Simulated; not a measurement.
# Lattice dynamics of NiTe2 (Melonite, P-3m1), part 2 of 3

Task: relax NiTe2 (Melonite, P-3m1), then find its harmonic phonons.

DFT PBEsol, scalar-relativistic, plane waves, PAW; PAW set soft_1.

So far. Step 3 (Tight relaxation): The largest force component left is 0.24 meV/Å and the pressure is -0.005 GPa, within the tolerances set. The cell now holds 21.82 Å³/atom. The relaxed cell has a = 3.832, c = 5.147 Å (conventional setting).

The database entry behind the starting cell differs from later determinations by our own check (c about 0.7 % long), so it need not match the best structure at ambient conditions.

## (4) Linear response at the zone centre

The zone centre comes first: it holds the modes that light can see, as far as symmetry allows. No field response is asked, since the mesh shows no gap.

Contents of input.yaml:

```yaml
crystal:
  lattice:
    - [3.8320199403, 0.0, 0.0]
    - [-1.9160099701, 3.3186266161, 0.0]
    - [0.0, 0.0, 5.1468166089]
  atoms:
    - { symbol: Ni, position: [0.0, 0.0, 0.0] }
    - { symbol: Te, position: [0.3333333333, 0.6666666667, 0.251252643] }
    - { symbol: Te, position: [0.6666666667, 0.3333333333, 0.748747357] }
kpoints:
  mp_grid: { grid: [15, 15, 10] }
hamiltonian:
  xc: pbesol
  pseudopotentials: { kind: paw, paw: { folder: soft_1 }, xc_functional: pbe }
scf:
  occupations: { method: methfessel_paxton, width: 0.2 }
output:
  eigenvalues: true
phonons:
  method: dfpt
```

Started as:

```
dft run input.yaml --threads 4 --pin off --max-ram 15360MiB --backend cpu --events-out ev --progress --plain --runs-dir out
```

Numbers of over 12 decimals in the logs are rounded to 6 here.

Log:

```text
[...]
Crystal: 3 atoms, lattice volume = 65.452 Å³
Basis set: ecut = 420 eV, 1277 PW (Γ), exchange–correlation on 54×54×72 points (8 copies of the dense FFT grid, shifted against one another)
Bands: 30, of which v1, the nominal top of the filled ones, is band 25 counted from 1 (24 counted from 0)
Symmetry: 12 space group operations
k-points: 608 of 2250 (irreducible under 2 space group operations, time reversal used)
[...]
SCF iter   1: F=—  HF=-19612.808068 eV  |F-HF|=—  |Δ(HF+E_count)|=         —  Δρ=1.90e-1  dr2=2.49e1  ethr=3.10e-3  ⟨swp⟩=6.7  Hψ=81357  notcnv=0
[...]
SCF iter  17: F=-19608.965433 eV  HF=-19608.965433 eV  |F-HF|=1.82e-11  |Δ(HF+E_count)|=  7.28e-12  S|Δr|=    0.00e0  Δρ=4.23e-8  dr2=1.43e-12  ethr=1.00e-12  ⟨swp⟩=8.1  Hψ=94966  notcnv=0
SCF 1 converged in 17 iterations: F = -19608.965433 eV  dr2 = 1.43e-12
[...]
DFPT response loops at Γ: preconditioner auto → Kerker (q_TF=auto, 2.609 Å⁻¹) (partly filled bands, converged f_vac=0.008); β = 1.00, the filter's whole step (`scf.mixing.beta` (0.50) is not read by the response loops under this deck's `scf.mixing.preconditioner`; to damp them name `kerker` or `kerker_dos`, under which they read `scf.mixing.beta`, and type it under 1.00, their step now; both keys bind the ground state too); Broyden in place of MSR1
SCF converged after 17 iterations
[...]
Free energy (F): -19608.965433 eV
[...]
Internal energy: -19608.965582 eV  (E = F + TS)
E sigma→0 (E₀):  -19608.965470 eV
Entropy (-TS):   0.000149 eV (0.050 meV/atom)
Fermi energy:    12.901514 eV
[...]
--- Band table (eV; the first three rows and the last of 608) ---
  k-point 0: bands = [... 21 lower, 11.1627, 13.1501, 13.1501, 13.7709, 13.7709, 15.4188, 16.2498, 18.4088, ... 1 higher]
  k-point 1: bands = [... 21 lower, 11.1643, 13.0522, 13.0522, 13.8860, 13.8860, 15.1352, 16.3154, 18.5150, ... 1 higher]
  k-point 2: bands = [... 21 lower, 11.1679, 12.8692, 12.8692, 14.1171, 14.1171, 14.4282, 16.5193, 18.7277, ... 1 higher]
  k-point 607: bands = [... 21 lower, 10.5666, 10.8246, 11.0275, 11.8987, 13.2672, 13.6455, 16.9725, 18.3462, ... 1 higher]
--- Phonons (Γ-DFPT): 4 representative perturbations + reference, on 608 of 2250 k-points (Σ response iterations 12) ---
  k mesh reduced under 2 symmetry operations, with k and −k counted as one. Each operation leaves every solved perturbation unchanged. A smaller set is not used because it would not reduce the number of displacements times k-points to solve
  ASR residual: 9.159e-5 → 0.000e0 eV/Å²; symmetrization residual: 2.686e-5 eV/Å²
  ASR residual per site (eV/Å²): 9.16e-5 3.15e-5 3.15e-5
  Γ frequencies (cm⁻¹): 0.00 0.00 0.00 85.47 85.47 144.42 209.70 225.01 225.01
  non-analytic LO–TO correction: not included (Born effective charges unavailable; polar crystals: no LO–TO splitting at Γ)
```

It took 52 s on 4 threads of AMD EPYC 9R45, shared host; peak memory 3.7 GiB; 3.2 min of CPU time.

The column dr2 measures how far the density is from self-consistency, as an energy; F and HF (Harris–Foulkes) agree once it is small.

This step gave:

- sum-rule residual before enforcement: 9.16e-5 eV/Å²
- point group: -3m
- highest optical mode at the zone centre (no LO-TO term): 225.0 cm⁻¹
- lowest optical zone-centre mode: 85.47 cm⁻¹

Patterns of degenerate modes are one choice out of their space. Modes at Γ, with each element's share of the kinetic energy:

```
mode  frequency (cm⁻¹)  symmetry  Ni %  Te %
   1               0.0  acoustic    19    81
   2               0.0  acoustic    19    81
   3               0.0  acoustic    19    81
   4              85.5        Eg     0   100
   5              85.5        Eg     0   100
   6             144.4       A1g     0   100
   7             209.7       A2u    81    19
   8             225.0        Eu    81    19
   9             225.0        Eu    81    19
```

Displacements in mode 4 (85.5 cm⁻¹), the largest set to 1:
```
Ni1  0.00  0.00  0.00
Te2  0.03  1.00  0.00
Te3 -0.03 -1.00  0.00
```

Displacements in mode 9 (225.0 cm⁻¹), the largest set to 1:
```
Ni1  0.00  1.00  0.00
Te2  0.00 -0.23  0.00
Te3  0.00 -0.23  0.00
```

Before it was imposed, the acoustic sum rule was missed by 9.2e-5 eV/Å². Small misses are needed for a sound result but don't prove that mesh and cutoff are converged. The lowest optical mode is real, 85.5 cm⁻¹.

## (5) Response at finite wavevector

Stability and thermal properties need the whole zone. Linear response on a 3×3×2 q mesh gives force constants as far as a supercell of that size would.

Edit input.yaml of step 4 so:

```diff
@@ -20 +20,9 @@
   method: dfpt
+  qmesh: [3, 3, 2]
+  temperatures: { t_max: 1000, t_step: 50 }
+  qpath:
+    path:
+      - [[0.0, 0.0, 0.0], [0.5, 0.0, 0.0], [0.33333333, 0.33333333, 0.0], [0.0, 0.0, 0.0], [0.0, 0.0, 0.5], [0.5, 0.0, 0.5], [0.33333333, 0.33333333, 0.5], [0.0, 0.0, 0.5]]
+      - [[0.5, 0.0, 0.5], [0.5, 0.0, 0.0]]
+      - [[0.33333333, 0.33333333, 0.5], [0.33333333, 0.33333333, 0.0]]
+    npoints: 10
```

Log:

```text
Warning: phonons: the dynamical matrix that this run interpolates holds no multipole term above the dipole-dipole one, and a site of this crystal is no centre of inversion, so its interpolated transverse optical and acoustic branches and sound speeds can stay off near Gamma, and the density of states and the thermodynamics with them. What a run solves at a wave vector of phonons.qpoints, Gamma apart, where the deck admits one, is free of this, and under fd what a larger phonons.supercell samples
[...]
Crystal: 3 atoms, lattice volume = 65.452 Å³
Basis set: ecut = 420 eV, 1277 PW (Γ), exchange–correlation on 54×54×72 points (8 copies of the dense FFT grid, shifted against one another)
Bands: 30, of which v1, the nominal top of the filled ones, is band 25 counted from 1 (24 counted from 0)
Symmetry: 12 space group operations
k-points: 238 of 2250
[...]
SCF iter   1: F=—  HF=-19612.808065 eV  |F-HF|=—  |Δ(HF+E_count)|=         —  Δρ=1.90e-1  dr2=2.49e1  ethr=3.10e-3  ⟨swp⟩=6.7  Hψ=31853  notcnv=0
[...]
SCF iter  17: F=-19608.965433 eV  HF=-19608.965433 eV  |F-HF|=3.64e-12  |Δ(HF+E_count)|=  3.64e-12  S|Δr|=    0.00e0  Δρ=4.26e-8  dr2=1.45e-12  ethr=1.00e-12  ⟨swp⟩=8.3  Hψ=37336  notcnv=0
SCF 1 converged in 17 iterations: F = -19608.965433 eV  dr2 = 1.45e-12
[...]
iter 1 solved again at ethr=2.47e-7 eV; its pass at ethr=3.10e-3 eV (dr2=1.24e-4 eV) is discarded
SCF iter   1: F=—  HF=-19608.965433 eV  |F-HF|=—  |Δ(HF+E_count)|=         —  Δρ=6.54e-7  dr2=1.96e-10  ethr=2.47e-7  ⟨swp⟩=3.2  Hψ=50019  notcnv=0
eigensolver tolerance schedule: the retry pair's looser diagonalisation over-reported the residual by 631112.64 of it (diagonalisation noise at an unbounded share of the residual, at the tolerance the schedule requests for it); recorded, not acted on — ethr = c·dr2/N_el stays at c = 1.0e-1
[...]
SCF iter   2: F=—  HF=-19608.965433 eV  |F-HF|=—  |Δ(HF+E_count)|=   2.93e-7  S|Δr|=    0.00e0  Δρ=3.74e-7  dr2=5.88e-11  ethr=1.00e-12  ⟨swp⟩=4.0  Hψ=21862  notcnv=0
[...]
SCF iter   4: F=-19608.965433 eV  HF=-19608.965433 eV  |F-HF|=1.46e-11  |Δ(HF+E_count)|=  1.09e-11  S|Δr|=    0.00e0  Δρ=1.06e-7  dr2=5.21e-12  ethr=1.00e-12  ⟨swp⟩=4.3  Hψ=21208  notcnv=0
SCF 2 converged in 4 iterations: F = -19608.965433 eV  dr2 = 5.21e-12
phonons: the bands overlap, so this run is a metal and interpolates without the dipole-dipole term. If the crystal is really an insulator or semiconductor, its LO-TO splitting is missing
NSCF: frozen V_eff on 238 k-points
[...]
DFPT response loops at q = (0, 0, 0) (fractional): preconditioner auto → Kerker (q_TF=auto, 2.609 Å⁻¹) (partly filled bands, converged f_vac=0.008); β = 1.00, the filter's whole step (`scf.mixing.beta` (0.50) is not read by the response loops under this deck's `scf.mixing.preconditioner`; to damp them name `kerker` or `kerker_dos`, under which they read `scf.mixing.beta`, and type it under 1.00, their step now; both keys bind the ground state too); Broyden in place of MSR1
[...]
SCF converged after 17 iterations
[...]
Free energy (F): -19608.965433 eV
[...]
Internal energy: -19608.965582 eV  (E = F + TS)
E sigma→0 (E₀):  -19608.965470 eV
Entropy (-TS):   0.000149 eV (0.050 meV/atom)
Fermi energy:    12.901514 eV
[...]
--- Band table (eV; the first three rows and the last of 238) ---
  k-point 0: bands = [... 21 lower, 11.1627, 13.1501, 13.1501, 13.7709, 13.7709, 15.4188, 16.2498, 18.4088, ... 1 higher]
  k-point 1: bands = [... 21 lower, 11.1643, 13.0522, 13.0522, 13.8860, 13.8860, 15.1352, 16.3154, 18.5150, ... 1 higher]
  k-point 2: bands = [... 21 lower, 11.1679, 12.8692, 12.8692, 14.1171, 14.1171, 14.4282, 16.5193, 18.7277, ... 1 higher]
  k-point 237: bands = [... 21 lower, 10.2957, 10.8021, 11.0827, 11.0827, 15.2166, 15.2166, 19.9415, 19.9415, ... 1 higher]
--- Phonons (Γ-DFPT): 4 representative perturbations + reference (Σ response iterations 12) ---
  ASR residual: 6.357e-5 → 0.000e0 eV/Å²; symmetrization residual: 6.051e-6 eV/Å²
  ASR residual per site (eV/Å²): 6.36e-5 2.60e-5 2.60e-5
  Γ frequencies (cm⁻¹): 0.00 0.00 0.00 85.47 85.47 144.42 209.70 225.01 225.01
--- Phonons (arbitrary-q DFPT): 6 irreducible q on the 3×3×2 mesh ---
  q = [0.0000, 0.0000, 0.0000] (star 1, of the zone-centre solve; hermiticity 1.36e-6, symmetrization 2.74e-10): -0.00 0.00 0.00 85.47 85.47 144.42 209.70 225.01 225.01
  q = [0.0000, 0.0000, -0.5000] (star 1, 4 solved perturbations in 1692 linear systems a pass and spin channel, the states on 608 of 2250 k-point pairs; hermiticity 1.38e-5, symmetrization 1.57e-5): 34.90 34.90 67.73 102.98 102.98 139.06 210.70 220.69 220.69
  q = [0.0000, 0.3333, 0.0000] (star 6, 6 solved perturbations on 1200 of 2250 k-point pairs; hermiticity 3.13e-6, symmetrization 2.37e-10): 63.66 69.35 102.06 102.72 122.14 137.84 201.49 218.26 220.12
[...]
sum rule: each row above includes the acoustic sum rule's correction from the zone centre's row sums; it moved no ω² by more than (0.54 cm⁻¹)²
  mesh force constants: q→R imaginary residual 1.28e-16; ASR residual 6.357e-5 → 0.000e0 eV/Å²; symmetrization residual 7.105e-15 eV/Å²
  interpolated dispersion: 93 rows × 9 modes
  density of states and harmonic sums: on the 21×21×12 q-mesh, interpolated from the force constants of a 3×3×2 supercell (no non-analytic term)
  largest difference from the sums on the solved wave vectors: F 4.45e-2 eV, S 5.88e-5 and C_V 1.43e-5 eV/K
  zero-point energy: 0.075845 eV/cell   skipped modes (ω ≤ 0): 3   left out of the sums: 6.30e-5 of the cell's modes: C_V's classical limit lies that fraction below 3 k_B per atom; for a crystal, a wire or a layer, F and S can be off by more, and a phonons.interpolated_qmesh denser along its periods is the remedy for the sampling
```

Elapsed: 7.4 min, on 4 threads; peak memory 5.7 GiB; 28 min of CPU time.

Numbers from this step:

```
sum-rule residual before enforcement                       : 6.36e-5 eV/Å²
lowest frequency on the path                               : 0 cm⁻¹
highest frequency on the path or at a solved wavevector    : 225.0 cm⁻¹
mean frequency                                             : 136 cm⁻¹
Debye temperature (second moment)                          : 277 K
logarithmic mean frequency                                 : 121.4 cm⁻¹
lowest mode on the q mesh (acoustic modes at Γ apart)      : 34.9 cm⁻¹
zero-point energy per atom                                 : 25.28 meV
heat capacity at 300 K                                     : 23.92 J/(mol atoms K)
vibrational entropy at 300 K                               : 38.95 J/(mol atoms K)
edges of the widest gap between branches, on path and mesh : 144.4, 198.3 cm⁻¹
```

Frequencies (cm⁻¹) solved at each irreducible wavevector; negative means imaginary. Frequencies by wavevector, by row:

```
q in reciprocal lattice units  star  mode 1  mode 2  mode 3  mode 4  mode 5  mode 6  mode 7  mode 8  mode 9
                        0 0 0     1       0       0       0    85.5    85.5   144.4   209.7     225     225
                     0 0 -0.5     1    34.9    34.9    67.7     103     103   139.1   210.7   220.7   220.7
                   0 0.3333 0     6    63.7    69.3   102.1   102.7   122.1   137.8   201.5   218.3   220.1
                0 0.3333 -0.5     6    60.3    60.9      87    90.4   123.3   139.8   201.4   220.7     224
              0.3333 0.3333 0     2    84.7    84.7    95.8   107.8   107.8   138.9   199.4   222.4   222.4
           0.3333 0.3333 -0.5     2    91.5     100     100   125.2   125.2   130.2     201   219.1   219.1
```

Interpolated from a 3×3×2 q mesh. The phonon branches at the labelled points (cm⁻¹):

```
    point  branch 1  branch 2  branch 3  branch 4  branch 5  branch 6  branch 7  branch 8  branch 9
        Γ         0         0         0        86        86       144       210       225       225
  halfway        47        55        92       100       116       138       204       220       220
        M        86        89        92        99       124       141       199       217       223
  halfway        86        88        95        98       119       140       199       219       223
        K        85        85        96       108       108       139       199       222       222
  halfway        48        69        97       104       118       137       203       219       220
        Γ         0         0         0        86        86       144       210       225       225
  halfway        24        24        46        95        95       142       210       223       223
        A        35        35        68       103       103       139       211       221       221
  halfway        55        55        76        95       117       136       204       220       224
        L        65        69        86        97       132       144       198       223       225
  halfway        79        90        95       100       130       141       200       221       222
        H        92       100       100       125       125       130       201       219       219
  halfway        56        69        78       102       116       137       203       218       225
        A        35        35        68       103       103       139       211       221       221
jump to L        65        69        86        97       132       144       198       223       225
  halfway        76        78        93        95       129       142       200       220       223
        M        86        89        92        99       124       141       199       217       223
jump to H        92       100       100       125       125       130       201       219       219
  halfway        92        92        94       117       117       135       200       221       221
        K        85        85        96       108       108       139       199       222       222
```

The phonon branches as a text plot (rows in cm⁻¹):

```
    220 |********************************************************
    211 |***               **********               ***
    202 |   ***************          ***************   **********
    192 |
    183 |
    173 |
    164 |
    155 |
    145 |***   ***         ******       *****    *     *****
    136 |   ***   *********      *******  ** * ** ******     ****
    127 |     ****                     ***  ****        ******
    117 |   **    **   ****          **      * *****          *
    108 |           ******         **            *  ***        **
     98 | ************ *****    *******  ******** ************ **
     89 |****   ********  ******       ********* *     *** ******
     80 |      *     ** *             *    **   * *      **
     70 |     *        * *        ** *   ***     ***  ***
     61 |  * *          * *      *  *  ***        **** *
     52 |   *            * *    *   ***            ***
     42 | *               *    *   **                **
     33 |  *               *     ***                  *
     23 |***                * ***
     14 |**                ** *
      5 |*                  **
         Γ      M   K        Γ    A       L   H       A|L  M|H  K
```

[end of part 2 of 3]

[Logs are printed without paths, hosts, clocks, repeated set-up lines and the standing remarks that a program may print on its own settings, such as how far it seeks lower states.]

[Hosts, paths, dates, database ids (printed as entryN), source tags and the programs' standing remarks are cut or masked in the printed files.]
